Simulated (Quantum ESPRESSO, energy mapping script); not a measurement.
**VAu4: J from the energies of magnetic orders**

Wanted: the magnetic order of VAu4, its couplings and an estimate of its ordering temperature, by PBE, QE, GBRV.

Calculated with Quantum ESPRESSO 7.5; PBE; plane waves, collinear spin, no spin–orbit coupling.

**1. Set-up**

It takes space group I4/m (No. 87, tetragonal). The conventional cell has a = 6.491 Å, b = 6.491 Å, c = 4.030 Å, α = 90.00°, β = 90.00°, γ = 90.00°. V has 12 Au at 2.86 to 2.90 Å nearest. Au has 9 Au at 2.83 to 2.98 Å and 3 V at 2.86 to 2.90 Å nearest. Farther neighbours are not listed.

The cell comes from a database of computed structures, and need not be the one that the compound takes in experiment.

A plain semilocal functional is the cheapest rung. It tends to spread open shells too far. These runs use Quantum ESPRESSO.

**2. Which atoms carry moments**

One run in the crystal's own cell, under PBE, Quantum ESPRESSO with GBRV potentials, shows which elements keep a moment. Transition or f elements with 0.3 μB or more enter the spin model; moments induced on other atoms do not.

pw.in

```
&control
  calculation = 'scf'
  prefix = 'pw'
  outdir = './tmp/'
  pseudo_dir = './pseudo/'
  verbosity = 'low'
/
&system
  ibrav = 0
  nat = 5
  ntyp = 2
  ecutwfc = 45
  ecutrho = 360
  nbnd = 39
  occupations = 'smearing'
  smearing = 'fd'
  degauss = 0.00734986
  nspin = 2
  starting_magnetization(1) = 0.1154
/
&electrons
  conv_thr = 1.2e-08
  electron_maxstep = 120
  mixing_beta = 0.3
  mixing_mode = 'plain'
/
ATOMIC_SPECIES
  V 50.9415 V.upf
  Au 196.9666 Au.upf
CELL_PARAMETERS angstrom
  -3.24552518 3.24552518 2.01502802
  3.24552518 -3.24552518 2.01502802
  3.24552518 3.24552518 -2.01502802
ATOMIC_POSITIONS crystal
  V 0.00000000 0.00000000 0.00000000
  Au 0.60341642 0.20474355 0.80815997
  Au 0.39658358 0.79525645 0.19184003
  Au 0.20474355 0.39658358 0.60132713
  Au 0.79525645 0.60341642 0.39867287
K_POINTS automatic
  11 11 11 0 0 0
```

Command:

```
$ OMP_NUM_THREADS=1 mpirun -n 4 pw.x -nk 4 -in pw.in > pw.out
```

The log of the run:

```text
Program PWSCF v.7.5 starts
[...]
unit-cell volume          =     572.9380 (a.u.)^3
     number of atoms/cell      =            5
[...]
number of electrons       =        57.00
     number of Kohn-Sham states=           39
     kinetic-energy cutoff     =      45.0000  Ry
     charge density cutoff     =     360.0000  Ry
     scf convergence threshold =      1.2E-08
[...]
Exchange-correlation= SLA  PW   PBE  PBE
[...]
atomic species   magnetization
[...]
8 Sym. Ops., with inversion, found
[...]
number of k points=   186  Fermi-Dirac smearing, width (Ry)=  0.0073
[...]
iteration #  1     ecut=    45.00 Ry     beta= 0.30
[...]
total energy              =    -603.92934192 Ry
     estimated scf accuracy    <       2.90555771 Ry
     total magnetization       =     2.18 Bohr mag/cell
     absolute magnetization    =     2.29 Bohr mag/cell
     iteration #  2     ecut=    45.00 Ry     beta= 0.30
[...]
total energy              =    -604.79452633 Ry
     estimated scf accuracy    <       5.60258348 Ry
     total magnetization       =     0.13 Bohr mag/cell
     absolute magnetization    =     0.16 Bohr mag/cell
     iteration #  3     ecut=    45.00 Ry     beta= 0.30
[...]
total energy              =    -604.85798826 Ry
     estimated scf accuracy    <       0.51559538 Ry
     total magnetization       =     1.25 Bohr mag/cell
     absolute magnetization    =     1.31 Bohr mag/cell
[...]
total energy              =    -605.03559532 Ry
     estimated scf accuracy    <       0.00000007 Ry
     total magnetization       =     2.01 Bohr mag/cell
     absolute magnetization    =     2.25 Bohr mag/cell
     iteration # 18     ecut=    45.00 Ry     beta= 0.30
[...]
total energy              =    -605.03559536 Ry
     estimated scf accuracy    <       0.00000004 Ry
     total magnetization       =     2.01 Bohr mag/cell
     absolute magnetization    =     2.25 Bohr mag/cell
     iteration # 19     ecut=    45.00 Ry     beta= 0.30
```

It took 6.8 min on 4 MPI ranks of Arm Neoverse V2, shared host; peak memory 1.1 GiB.

The run was stopped unfinished when the time set aside for it ran out, so what it printed is not taken as a result.

**3. Order 1: parallel, cell A of 10 atoms**

Each cell gets its own parallel run on the same mesh, so that most of the mesh error cancels in the differences.

The potential files are GBRV's for PBE; pw.x takes the functional from them.

pw.in

```
&control
  calculation = 'scf'
  prefix = 'pw'
  outdir = './tmp/'
  pseudo_dir = './pseudo/'
  verbosity = 'low'
/
&system
  ibrav = 0
  nat = 10
  ntyp = 2
  ecutwfc = 45
  ecutrho = 360
  nbnd = 74
  occupations = 'smearing'
  smearing = 'fd'
  degauss = 0.00734986
  nspin = 2
  starting_magnetization(1) = 0.1154
/
&electrons
  conv_thr = 2.5e-08
  electron_maxstep = 120
  mixing_beta = 0.3
  mixing_mode = 'plain'
/
ATOMIC_SPECIES
  V 50.9415 V.upf
  Au 196.9666 Au.upf
CELL_PARAMETERS angstrom
  3.24552518 -3.24552518 -2.01502802
  3.24552518 3.24552518 2.01502802
  -3.24552518 -3.24552518 6.04508406
ATOMIC_POSITIONS crystal
  V 0.00000000 0.00000000 0.00000000
  V 0.00000000 0.50000000 0.50000000
  Au 0.60132713 0.50645176 0.69829179
  Au 0.60132713 0.00645176 0.19829179
  Au 0.39867287 0.49354824 0.30170821
  Au 0.39867287 0.99354824 0.80170821
  Au 0.19184003 0.49895535 0.89762822
  Au 0.19184003 0.99895535 0.39762823
  Au 0.80815997 0.50104465 0.10237177
  Au 0.80815997 0.00104465 0.60237178
K_POINTS automatic
  8 8 6 0 0 0
```

The log of the run:

```text
Program PWSCF v.7.5 starts
[...]
unit-cell volume          =    1145.8761 (a.u.)^3
     number of atoms/cell      =           10
[...]
number of electrons       =       114.00
     number of Kohn-Sham states=           74
     kinetic-energy cutoff     =      45.0000  Ry
     charge density cutoff     =     360.0000  Ry
     scf convergence threshold =      2.5E-08
[...]
Exchange-correlation= SLA  PW   PBE  PBE
[...]
atomic species   magnetization
[...]
2 Sym. Ops., with inversion, found
[...]
number of k points=   340  Fermi-Dirac smearing, width (Ry)=  0.0073
[...]
iteration #  1     ecut=    45.00 Ry     beta= 0.30
[...]
total energy              =   -1207.87136485 Ry
     estimated scf accuracy    <       5.76736892 Ry
     total magnetization       =     4.37 Bohr mag/cell
     absolute magnetization    =     4.57 Bohr mag/cell
     iteration #  2     ecut=    45.00 Ry     beta= 0.30
[...]
total energy              =   -1209.60274667 Ry
     estimated scf accuracy    <      11.12210001 Ry
     total magnetization       =     0.26 Bohr mag/cell
     absolute magnetization    =     0.32 Bohr mag/cell
     iteration #  3     ecut=    45.00 Ry     beta= 0.30
[...]
total energy              =   -1209.68451446 Ry
     estimated scf accuracy    <       1.08435648 Ry
     total magnetization       =     2.46 Bohr mag/cell
     absolute magnetization    =     2.58 Bohr mag/cell
     iteration #  4     ecut=    45.00 Ry     beta= 0.30
[...]
total energy              =   -1209.69069953 Ry
     estimated scf accuracy    <       5.35342618 Ry
     total magnetization       =     5.48 Bohr mag/cell
     absolute magnetization    =     5.67 Bohr mag/cell
     iteration #  5     ecut=    45.00 Ry     beta= 0.30
[...]
total energy              =   -1210.06336855 Ry
     estimated scf accuracy    <       0.00863496 Ry
     total magnetization       =     3.49 Bohr mag/cell
     absolute magnetization    =     3.77 Bohr mag/cell
     iteration #  6     ecut=    45.00 Ry     beta= 0.30
```

Run time: 16 min. Hardware: 4 MPI ranks; peak memory 5.7 GiB.

The run was stopped unfinished when the time set aside for it ran out, so what it printed is not taken as a result.

**4. Run 2 (parallel; cell B, 10 atoms)**

A new cell needs its own zero of energy.

pw.in

```
&control
  calculation = 'scf'
  prefix = 'pw'
  outdir = './tmp/'
  pseudo_dir = './pseudo/'
  verbosity = 'low'
/
&system
  ibrav = 0
  nat = 10
  ntyp = 2
  ecutwfc = 45
  ecutrho = 360
  nbnd = 74
  occupations = 'smearing'
  smearing = 'fd'
  degauss = 0.00734986
  nspin = 2
  starting_magnetization(1) = 0.1154
/
&electrons
  conv_thr = 2.5e-08
  electron_maxstep = 120
  mixing_beta = 0.3
  mixing_mode = 'plain'
/
ATOMIC_SPECIES
  V 50.9415 V.upf
  Au 196.9666 Au.upf
CELL_PARAMETERS angstrom
  0.00000000 0.00000000 4.03005604
  3.24552518 -3.24552518 -2.01502802
  6.49105035 6.49105035 0.00000000
ATOMIC_POSITIONS crystal
  V 0.00000000 0.00000000 0.00000000
  V 0.50000000 0.00000000 0.50000000
  Au 0.80066357 0.60132713 0.40407998
  Au 0.30066357 0.60132713 0.90407998
  Au 0.69933643 0.39867287 0.09592001
  Au 0.19933644 0.39867287 0.59592002
  Au 0.09592001 0.19184003 0.30066357
  Au 0.59592002 0.19184003 0.80066357
  Au 0.40407998 0.80815997 0.19933644
  Au 0.90407998 0.80815997 0.69933643
K_POINTS automatic
  10 10 4 0 0 0
```

The log of the run:

```text
Program PWSCF v.7.5 starts
[...]
unit-cell volume          =    1145.8761 (a.u.)^3
     number of atoms/cell      =           10
[...]
number of electrons       =       114.00
     number of Kohn-Sham states=           74
     kinetic-energy cutoff     =      45.0000  Ry
     charge density cutoff     =     360.0000  Ry
     scf convergence threshold =      2.5E-08
[...]
Exchange-correlation= SLA  PW   PBE  PBE
[...]
atomic species   magnetization
[...]
4 Sym. Ops., with inversion, found
[...]
number of k points=   117  Fermi-Dirac smearing, width (Ry)=  0.0073
[...]
iteration #  1     ecut=    45.00 Ry     beta= 0.30
[...]
total energy              =   -1207.87155580 Ry
     estimated scf accuracy    <       5.76722634 Ry
     total magnetization       =     4.36 Bohr mag/cell
     absolute magnetization    =     4.57 Bohr mag/cell
     iteration #  2     ecut=    45.00 Ry     beta= 0.30
[...]
total energy              =   -1209.60247272 Ry
     estimated scf accuracy    <      11.12595127 Ry
     total magnetization       =     0.25 Bohr mag/cell
     absolute magnetization    =     0.32 Bohr mag/cell
     iteration #  3     ecut=    45.00 Ry     beta= 0.30
[...]
total energy              =   -1209.68520303 Ry
     estimated scf accuracy    <       1.08353686 Ry
     total magnetization       =     2.47 Bohr mag/cell
     absolute magnetization    =     2.58 Bohr mag/cell
[...]
total energy              =   -1210.07121216 Ry
     estimated scf accuracy    <       0.00000642 Ry
     total magnetization       =     4.04 Bohr mag/cell
     absolute magnetization    =     4.51 Bohr mag/cell
     iteration # 18     ecut=    45.00 Ry     beta= 0.30
[...]
total energy              =   -1210.07121344 Ry
     estimated scf accuracy    <       0.00000109 Ry
     total magnetization       =     4.05 Bohr mag/cell
     absolute magnetization    =     4.52 Bohr mag/cell
     iteration # 19     ecut=    45.00 Ry     beta= 0.30
```

It took 16 min on 4 MPI ranks; peak memory 2.8 GiB.

The run was stopped unfinished when the time set aside for it ran out, so what it printed is not taken as a result.

**5. Parallel start in cell C (10 atoms)**

A new cell needs its own zero of energy.

pw.in

```
&control
  calculation = 'scf'
  prefix = 'pw'
  outdir = './tmp/'
  pseudo_dir = './pseudo/'
  verbosity = 'low'
/
&system
  ibrav = 0
  nat = 10
  ntyp = 2
  ecutwfc = 45
  ecutrho = 360
  nbnd = 74
  occupations = 'smearing'
  smearing = 'fd'
  degauss = 0.00734986
  nspin = 2
  starting_magnetization(1) = 0.1154
/
&electrons
  conv_thr = 2.5e-08
  electron_maxstep = 120
  mixing_beta = 0.3
  mixing_mode = 'plain'
/
ATOMIC_SPECIES
  V 50.9415 V.upf
  Au 196.9666 Au.upf
CELL_PARAMETERS angstrom
  0.00000000 0.00000000 -4.03005604
  0.00000000 -6.49105035 0.00000000
  -6.49105035 0.00000000 0.00000000
ATOMIC_POSITIONS crystal
  V 0.50000000 0.50000000 0.50000000
  V 0.00000000 0.00000000 0.00000000
  Au 0.50000000 0.89658358 0.29525645
  Au 0.00000000 0.39658358 0.79525645
  Au 0.00000000 0.60341642 0.20474355
  Au 0.50000000 0.10341642 0.70474355
  Au 0.50000000 0.29525645 0.10341642
  Au 0.00000000 0.79525645 0.60341642
  Au 0.00000000 0.20474355 0.39658358
  Au 0.50000000 0.70474355 0.89658358
K_POINTS automatic
  9 6 6 0 0 0
```

The log of the run:

```text
[banner, memory and clock lines left out]
Program PWSCF v.7.5 starts
[...]
unit-cell volume          =    1145.8760 (a.u.)^3
     number of atoms/cell      =           10
[...]
number of electrons       =       114.00
     number of Kohn-Sham states=           74
     kinetic-energy cutoff     =      45.0000  Ry
     charge density cutoff     =     360.0000  Ry
[...]
internal energy E=F+TS    =   -1210.04828596 Ry
     The total energy is F=E-TS. E is the sum of the following terms:
     one-electron contribution =     -36.23750183 Ry
     hartree contribution      =     137.32599888 Ry
     xc contribution           =    -537.22365889 Ry
     ewald contribution        =    -773.91312412 Ry
     total magnetization       =     4.03 Bohr mag/cell
     absolute magnetization    =     4.50 Bohr mag/cell
     convergence has been achieved in  28 iterations
[key lines of the parts left out:]
!    total energy              =   -1210.07075837 Ry
the Fermi energy is    15.3778 ev
```

Run time: 12 min. Hardware: 4 MPI ranks; peak memory 2 GiB.

The run ends ferromagnetic.

**6. Run 4 (compensated +−; cell C, 10 atoms)**

Reversing part of the moments probes the couplings between the two sets.

pw.in: that of step 5 with these lines changed.

```diff
@@ -10,6 +10,6 @@
   nat = 10
-  ntyp = 2
+  ntyp = 3
   ecutwfc = 45
   ecutrho = 360
-  nbnd = 74
+  nbnd = 72
   occupations = 'smearing'
@@ -19,2 +19,3 @@
   starting_magnetization(1) = 0.1154
+  starting_magnetization(2) = -0.1154
 /
@@ -27,3 +28,4 @@
 ATOMIC_SPECIES
-  V 50.9415 V.upf
+  V1 50.9415 V.upf
+  V2 50.9415 V.upf
   Au 196.9666 Au.upf
@@ -34,4 +36,4 @@
 ATOMIC_POSITIONS crystal
-  V 0.50000000 0.50000000 0.50000000
-  V 0.00000000 0.00000000 0.00000000
+  V1 0.50000000 0.50000000 0.50000000
+  V2 0.00000000 0.00000000 0.00000000
   Au 0.50000000 0.89658358 0.29525645
```

The log of the run:

```text
Program PWSCF v.7.5 starts
[...]
unit-cell volume          =    1145.8760 (a.u.)^3
     number of atoms/cell      =           10
[...]
number of electrons       =       114.00
     number of Kohn-Sham states=           72
     kinetic-energy cutoff     =      45.0000  Ry
     charge density cutoff     =     360.0000  Ry
     scf convergence threshold =      2.5E-08
[...]
Exchange-correlation= SLA  PW   PBE  PBE
[...]
total energy              =   -1210.08421584 Ry
     estimated scf accuracy    <       0.05188815 Ry
     total magnetization       =     0.01 Bohr mag/cell
     absolute magnetization    =     5.15 Bohr mag/cell
     iteration #  9     ecut=    45.00 Ry     beta= 0.30
[...]
total energy              =   -1210.07820318 Ry
     estimated scf accuracy    <       0.04768437 Ry
     total magnetization       =     0.01 Bohr mag/cell
     absolute magnetization    =     5.10 Bohr mag/cell
     iteration # 10     ecut=    45.00 Ry     beta= 0.30
```

Elapsed: 3.9 min, on 4 MPI ranks; peak memory 2 GiB.

The run was stopped unfinished when the time set aside for it ran out, so what it printed is not taken as a result.

**7. The fit**

Each energy difference is a sum of couplings weighted by the pairs that the order reverses. A few near shells are fitted to the differences by least squares. Energies are those extrapolated to zero occupation width, not the free energies F.

The orders side by side; each is measured from the parallel order in the same cell and on the same mesh:

```csv
order,atoms,energy (meV a magnetic atom),moments (μB),moments kept as typed
parallel in cell C,10,0.00,1.91,yes
```

No pair of orders in one cell converged with its signs kept, so no coupling can be fitted.

**8. Summary of results**

```
couplings : not obtained
```

**Reading.** Too few runs finished in the time allowed to form a difference.

[Logs and program files are shortened in this print: banners, set-up blocks, solver, clock and traceback lines can be left out without a mark of their own.]

[Logs are printed without paths, hosts, clocks, repeated set-up lines and the standing remarks that a program may print on its own settings, such as how far it seeks lower states.]

[Hosts, paths, dates, database ids (printed as entryN), source tags and the programs' standing remarks are cut or masked in the printed files.]

[Where a cell is said to come from a database of computed structures, the database is the Materials Project.]
